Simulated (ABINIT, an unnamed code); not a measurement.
# CsI (Pm-3m): Raman and infrared activity, part 3 of 3

Wanted: vibrational spectra of CsI (Pm-3m) from linear and non-linear response.

ABINIT 10.8.3; DFT LDA, scalar-relativistic, plane waves, PseudoDojo norm-conserving pseudopotentials.

So far, mean static dielectric tensor (ions relaxed, fixed cell): step 6 (modes with the sum rule) 6.99.

**8. The same in the unnamed code**

The same cell goes through another code at the same cutoff. The files are of one family, but the unnamed code's library holds files of its own making for some heavy elements, so those for I may differ. Its k mesh is centred on Γ.

This step: DFT LDA, scalar-relativistic, plane waves, norm-conserving pseudopotentials of its library (PseudoDojo's, some remade) (unnamed code).

Contents of input.yaml:

```yaml
crystal:
  lattice:
    - [4.4005882835, 0.0, 0.0]
    - [0.0, 4.4005882835, 0.0]
    - [0.0, 0.0, 4.4005882835]
  atoms:
    - { symbol: Cs, position: [0.0, 0.0, 0.0] }
    - { symbol: I, position: [0.5, 0.5, 0.5] }
kpoints:
  mp_grid: { grid: [6, 6, 6] }
hamiltonian:
  xc: lda
  pseudopotentials: { kind: nc, accuracy: standard }
scf:
  occupations: { method: fixed }
output:
  eigenvalues: true
basis:
  ecutwfc: 843.553
phonons:
  method: dfpt
  dielectric: true
  rigid_motions: translations
  raman: true
```

The run is started by

```sh
$ dft run input.yaml --threads 4 --pin off --max-ram 8192MiB --backend cpu --events-out ev --progress --plain --runs-dir out
```

The program printed:

```text
Warning: basis.ecutwfc = 843.553 eV is below the records' recommended 952.398519 eV, and the density's cutoff is lower with it unless basis.ecutrho_ratio is high enough to keep the records' density cutoff: compare with a run at a higher cutoff
Engine: dft, x86_64-unknown-linux-gnu
Pseudopotentials: kind: nc
Pseudopotential: Cs, nc, valence charge 9, recommended cutoff 653.07327 eV (normal), Cs.nc.paw (PseudoDojo's, or run here from an input of PseudoDojo's; its table is named by hamiltonian.pseudopotentials.accuracy)
Pseudopotential: I, nc, valence charge 7, recommended cutoff 952.398519 eV (normal), I.nc.paw (PseudoDojo's, or run here from an input of PseudoDojo's; its table is named by hamiltonian.pseudopotentials.accuracy)
Functional definition: SPW92
  exchange = slater_x
  correlation = pw_c
Crystal: 2 atoms, lattice volume = 85.218 Å³
Basis set: ecut = 843.553 eV, 4729 PW (Γ), exchange–correlation on 90×90×90 points (8 copies of the dense FFT grid, shifted against one another)
Bands: 12, of which v1, the nominal top of the filled ones, is band 8 counted from 1 (7 counted from 0)
Symmetry: 48 space group operations
k-points: 40 of 216 (irreducible under 8 space group operations, time reversal used)
Non-local potential: Cs, projectors of the file, l = 0: 2, l = 1: 2, l = 2: 2, l = 3: 2
Non-local potential: I, projectors of the file, l = 0: 2, l = 1: 2, l = 2: 2, l = 3: 2
Initial density: superposition of atomic densities (chi_scale 0.1, normalization cell, long waves kept (reshape's long-wave potential 0.00 eV rms))
Initial wavefunctions: pseudopotential atomic-orbital guess
Functional: x = slater, c = lda
SCF iter   1: F=—  HF=-995.495837 eV  |F-HF|=—  |Δ(HF+E_count)|=         —  Δρ=1.96e-2  dr2=8.47e-1  ethr=3.10e-3  ⟨swp⟩=6.2  Hψ=2921  notcnv=0  defer=36
preconditioner: auto → Resta (q_TF=auto, 2.065 Å⁻¹)  ε∞=3.0  [insulator: Δε(μ)=2.880 eV  Ē_g=10.732 eV  n_scr=18 (ndim 8)  ℏωp=15.1 eV  f_vac=0.000  ε∞_Penn≈3.0]
SCF iter   2: F=—  HF=-995.193850 eV  |F-HF|=—  |Δ(HF+E_count)|=   3.02e-1  Δρ=7.27e-3  dr2=1.34e-1  ethr=3.10e-3  ⟨swp⟩=3.4  Hψ=1086  notcnv=0  defer=68
SCF iter   3: F=—  HF=-995.136615 eV  |F-HF|=—  |Δ(HF+E_count)|=   5.72e-2  Δρ=1.91e-3  dr2=4.56e-3  ethr=8.39e-4  ⟨swp⟩=3.1  Hψ=917  notcnv=0  defer=76
SCF iter   4: F=—  HF=-995.136031 eV  |F-HF|=—  |Δ(HF+E_count)|=   5.84e-4  Δρ=2.49e-4  dr2=6.48e-5  ethr=2.85e-5  ⟨swp⟩=3.4  Hψ=1193  notcnv=0  defer=78
SCF iter   5: F=—  HF=-995.136038 eV  |F-HF|=—  |Δ(HF+E_count)|=   6.82e-6  Δρ=2.81e-5  dr2=6.98e-7  ethr=4.05e-7  ⟨swp⟩=2.5  Hψ=757  notcnv=0  defer=76
SCF iter   6: F=—  HF=-995.136027 eV  |F-HF|=—  |Δ(HF+E_count)|=   1.08e-5  Δρ=3.53e-6  dr2=8.96e-9  ethr=4.36e-9  ⟨swp⟩=2.7  Hψ=868  notcnv=0  defer=73
SCF iter   7: F=—  HF=-995.136027 eV  |F-HF|=—  |Δ(HF+E_count)|=   2.73e-9  Δρ=4.95e-7  dr2=1.83e-10  ethr=5.60e-11  ⟨swp⟩=2.5  Hψ=882  notcnv=0  defer=73
SCF iter   8: F=-995.136027 eV  HF=-995.136027 eV  |F-HF|=0.00e0  |Δ(HF+E_count)|=  9.02e-11  Δρ=4.25e-8  dr2=1.27e-12  ethr=1.00e-12  ⟨swp⟩=13.8  Hψ=4609  notcnv=0
SCF 1 converged in 8 iterations: F = -995.136027 eV  dr2 = 1.27e-12
DFPT response loops at Γ: preconditioner auto → none (the input reference at scf.mixing.eps_inf says where Resta's filter doesn't serve); β = 0.50; Broyden in place of MSR1
── the response to a field inside a basis, on 10×10×10 k-points: an SCF that follows is theirs, and a resumed run solves both again ──
Bands: 9, of which v1, the nominal top of the filled ones, is band 8 counted from 1 (7 counted from 0)
k-points: 35 of 1000
Initial density: handed on by an earlier stage of this run
Initial wavefunctions: pseudopotential atomic-orbital guess (no wavefunctions were taken with the density)
Eigensolver: Dense (35 Hₖ)
SCF iter   1: F=—  HF=-995.134822 eV  |F-HF|=—  |Δ(HF+E_count)|=         —  Δρ=7.83e-5  dr2=7.77e-7  ethr=1.00e-1
preconditioner: auto → Resta (q_TF=auto, 2.065 Å⁻¹)  ε∞=3.3  [insulator: Δε(μ)=3.999 eV  Ē_g=9.885 eV  n_scr=18 (ndim 8)  ℏωp=15.1 eV  f_vac=0.000  ε∞_Penn≈3.3]
SCF iter   2: F=—  HF=-995.134823 eV  |F-HF|=—  |Δ(HF+E_count)|=   4.47e-7  Δρ=4.08e-5  dr2=2.19e-7  ethr=4.86e-9
SCF iter   3: F=—  HF=-995.134823 eV  |F-HF|=—  |Δ(HF+E_count)|=   1.70e-7  Δρ=6.74e-7  dr2=5.11e-10  ethr=1.37e-9
SCF iter   4: F=-995.134823 eV  HF=-995.134823 eV  |F-HF|=1.59e-11  |Δ(HF+E_count)|=  1.18e-10  Δρ=1.96e-7  dr2=3.84e-11  ethr=3.19e-12
SCF 1 converged in 4 iterations: F = -995.134823 eV  dr2 = 3.84e-11
DFPT response loops at Γ: mixed as the last ones told, above
DFPT response loops at Γ: mixed as the last ones told, above
WARN: field response: ε∞ stands inside a basis, on 10×10×10 points; the force constants stand on the 6×6×6 k-mesh, whose period is 13.84 times the interband length at k = (0.0000, 0.0000, 0.0000), direct gap 3.861 eV, under 14: take them and everything formed from them as unconverged, and compare with a denser kpoints.mp_grid
SCF converged after 8 iterations
Free energy (F): -995.136027 eV
Harris-Foulkes:  -995.136027 eV  (|F-HF|=0.00e0)
Internal energy: -995.136027 eV  (E = F + TS)
E sigma→0 (E₀):  -995.136027 eV
Fermi energy:    3.846640 eV
--- Per-component energies (eV) ---
  E_band       = -47.805363
  E_kinetic    = 227.988617
  E_local      = -403.093145  (includes V_loc(G=0)·N_el)
  E_nonlocal   = 147.442399
  E_hartree    = 97.712692
  E_xc         = -296.393139
  E_vxc        = -215.568610  (∫ρ·V_xc dr)
  E_ewald      = -768.793452
  E_smearing   = -0.000000  (= −TS)
  E_closure    = -0.000000  (closes the sum)
  Σ components = -995.136027   (vs F -995.136027, Δ=0.00e0)
--- Band table (eV; the first three rows and the last of 40) ---
  k-point 0: bands = [... 4 lower, -3.0568, 3.7891, 3.7891, 3.7891, 7.6502, 7.6502, 7.7850, 11.8140]
  k-point 1: bands = [... 4 lower, -3.0314, 3.1842, 3.7272, 3.7272, 7.8305, 8.2451, 8.5972, 11.6894]
  k-point 2: bands = [... 4 lower, -2.9792, 2.3070, 3.5993, 3.5993, 8.3327, 9.6221, 10.0870, 11.1700]
  k-point 39: bands = [... 4 lower, -3.4124, 2.2096, 2.2096, 2.2096, 11.2176, 11.2176, 11.2176, 12.1588]
--- Phonons (Γ-DFPT): 2 representative perturbations + reference, on 40 of 216 k-points (Σ response iterations 6) ---
  k mesh reduced under 8 symmetry operations, with k and −k counted as one. Each operation leaves every solved perturbation unchanged. A smaller set is not considered because the run solves the response to a homogeneous field
  ASR residual: 1.676e-5 → 0.000e0 eV/Å²; symmetrization residual: 1.300e-6 eV/Å²
  ASR residual per site (eV/Å²): 1.68e-5 7.73e-6
  Γ frequencies (cm⁻¹): 0.00 0.00 0.00 68.30 68.30 68.30
  ε∞ (high-frequency dielectric tensor):
        3.713829     0.000000     0.000000
        0.000000     3.713829     0.000000
        0.000000     0.000000     3.713829
  ε⁰ (static dielectric tensor: ions relaxed, cell fixed):
        7.023053    -0.000000     0.000000
       -0.000000     7.023053     0.000000
        0.000000     0.000000     7.023053
  ε⁰ − ε∞ (ionic part):
        3.309224    -0.000000     0.000000
       -0.000000     3.309224     0.000000
        0.000000     0.000000     3.309224
  softest optical mode at Γ: 68.30 cm⁻¹; the repairs (sum rule, projections) moved no ω² at Γ by more than (0.23 cm⁻¹)²
  Born effective charges Z* (e; rows j = field, columns β = displacement):
    site 0:
         1.31733    0.00000    0.00000
        -0.00000    1.31733    0.00000
         0.00000    0.00000    1.31733
    site 1:
        -1.31733   -0.00000   -0.00000
         0.00000   -1.31733    0.00000
         0.00000    0.00000   -1.31733
  Z* charge neutrality: 3.795e-4 e pre-enforcement
  solved inside a basis spanned on kpoints, on 10×10×10 k-points: ε∞ is read to err by 8.5e-3, Z* by 9.9e-3 e (field_mesh: kpoints solves on kpoints); Z* is corrected for what the basis lacks
  Raman tensors (in the event stream and the table raman_tensors.tsv): an entry may err by 1.4e-3 Å², one of the second-order susceptibility by 8.9e-20 pm/V (basis, points and sum rule); their sum over the sites missed zero by 5.590e-20 Å² ahead of its enforcement
  optical modes at Γ without the LO–TO term, one row a degenerate level:
      ω (cm⁻¹)  modes    IR ((D/Å)²/amu)  static Raman (Å⁴/amu)  depolarisation
         68.30      3             1.8502                 0.0000               —
  optical modes at Γ + LO–TO along q̂ = [1.0000, 0.0000, 0.0000]:
      ω (cm⁻¹)  modes    IR ((D/Å)²/amu)  static Raman (Å⁴/amu)  depolarisation
         68.30      2             1.2334                 0.0000               —
         93.92      1             0.6167                 0.0000               —
  optical modes at Γ + LO–TO along q̂ = [0.0000, 1.0000, 0.0000]:
      ω (cm⁻¹)  modes    IR ((D/Å)²/amu)  static Raman (Å⁴/amu)  depolarisation
         68.30      2             1.2334                 0.0000               —
         93.92      1             0.6167                 0.0000               —
  optical modes at Γ + LO–TO along q̂ = [0.0000, 0.0000, 1.0000]:
      ω (cm⁻¹)  modes    IR ((D/Å)²/amu)  static Raman (Å⁴/amu)  depolarisation
         68.30      2             1.2334                 0.0000               —
         93.92      1             0.6167                 0.0000               —
```

Elapsed: 2.5 min, on 4 threads of Intel Xeon at 2.70GHz, shared host; peak memory 1.4 GiB; 8.8 min of CPU time.

Read from the output:

- sum-rule residual before enforcement: 1.68e-5 eV/Å²
- miss of the charge sum rule: 3.79e-4 e
- estimated error of the dielectric tensor: 0.008488
- estimated error of the Born charges: 0.009871 e
- highest optical zone-centre mode (no LO-TO term): 68.3 cm⁻¹
- lowest optical zone-centre mode: 68.3 cm⁻¹
- mean high-frequency dielectric constant: 3.714
- mean static dielectric constant: 7.023
- highest mode moved by the LO-TO term: 93.92 cm⁻¹

Transverse modes. Lines of the infrared spectrum (strongest = 100):

```tsv
position (cm⁻¹)	label	IR intensity ((D/Å)²/amu), degenerate modes summed, relative
68	T1u	100
```

The log warns that the force constants on this k mesh are to be taken as unconverged.

**9. The two compared: ABINIT PseudoDojo and the unnamed code, library NC**

Numbers from this step:

```
root-mean-square difference : 0.13 cm⁻¹
largest difference          : 0.13 cm⁻¹
```

Frequencies side by side, by row:

```tsv
q (reciprocal lattice)	mode	ABINIT PseudoDojo (cm⁻¹)	unnamed code, library NC (cm⁻¹)
0 0 0	1	0	0
0 0 0	2	0	0
0 0 0	3	0	0
0 0 0	4	68.43	68.3
0 0 0	5	68.43	68.3
0 0 0	6	68.43	68.3
```

The two runs side by side. Further quantities:

```tsv
quantity	ABINIT PseudoDojo	unnamed code, library NC
mean ε∞	3.703	3.714
largest Born charge in size (e; the first before, the second after the charge sum rule)	1.317	1.317
summed IR intensity ((D/Å)²/amu)	1.843	1.85
summed Raman activity (Å⁴/amu)	0	0
```

At the zone centre the largest difference (acoustic modes at Γ apart) is 0.2 % of the highest mode.

**10. What came out**

```
space group after relaxation                                           : Pm-3m
volume per atom                                                        : 42.6 Å³
highest optical zone-centre mode (no LO-TO term)                       : 68.4 cm⁻¹
highest mode moved by the LO-TO term                                   : 94.0 cm⁻¹
mean high-frequency dielectric constant                                : 3.70
largest Born charge in size (third of the trace)                       : 1.32 e
mean static dielectric constant                                        : 6.99
imaginary optical modes at the zone centre (no q mesh in this session) : none
largest difference from the unnamed code, library NC                             : 0.13 cm⁻¹
```

In words: No mode is Raman active in this structure; the strongest infrared line lies at 68 cm⁻¹. At the LDA level the optical modes of CsI (Pm-3m) at the zone centre (no LO-TO term) lie at 68 cm⁻¹. Along the directions run, the highest mode that the macroscopic field moves lies at 94 cm⁻¹. Lattice motion raises the mean dielectric constant from 3.703 to 6.986. The Born charge of Cs is 1.317 e against a formal charge of +1, somewhat above it. The Lyddane-Sachs-Teller relation holds: (ωLO/ωTO)² is 1.89 and ε₀/ε∞ is 1.89. ABINIT PseudoDojo and the unnamed code, library NC agree to 0.13 cm⁻¹ (0.2 % of the highest mode compared) on all solved modes but the acoustic ones at Γ, without the LO-TO term. These are harmonic frequencies at zero temperature: anharmonic shifts and linewidths and thermal expansion are left out. Spin-orbit coupling is left out, which can matter for the heavy elements here. The unnamed code warns that the cutoff lies 11 % under the one recommended for these files; agreement at one cutoff is not convergence. The unnamed code's log warns that force constants on this k mesh are to be taken as unconverged.

[Host names and launcher messages were left out of these logs when they were recorded.]

[Logs are printed without paths, hosts, clocks, repeated set-up lines and the standing remarks that a program may print on its own settings, such as how far it seeks lower states.]

[Hosts, paths, dates, database ids (printed as entryN), source tags and the programs' standing remarks are cut or masked in the printed files.]
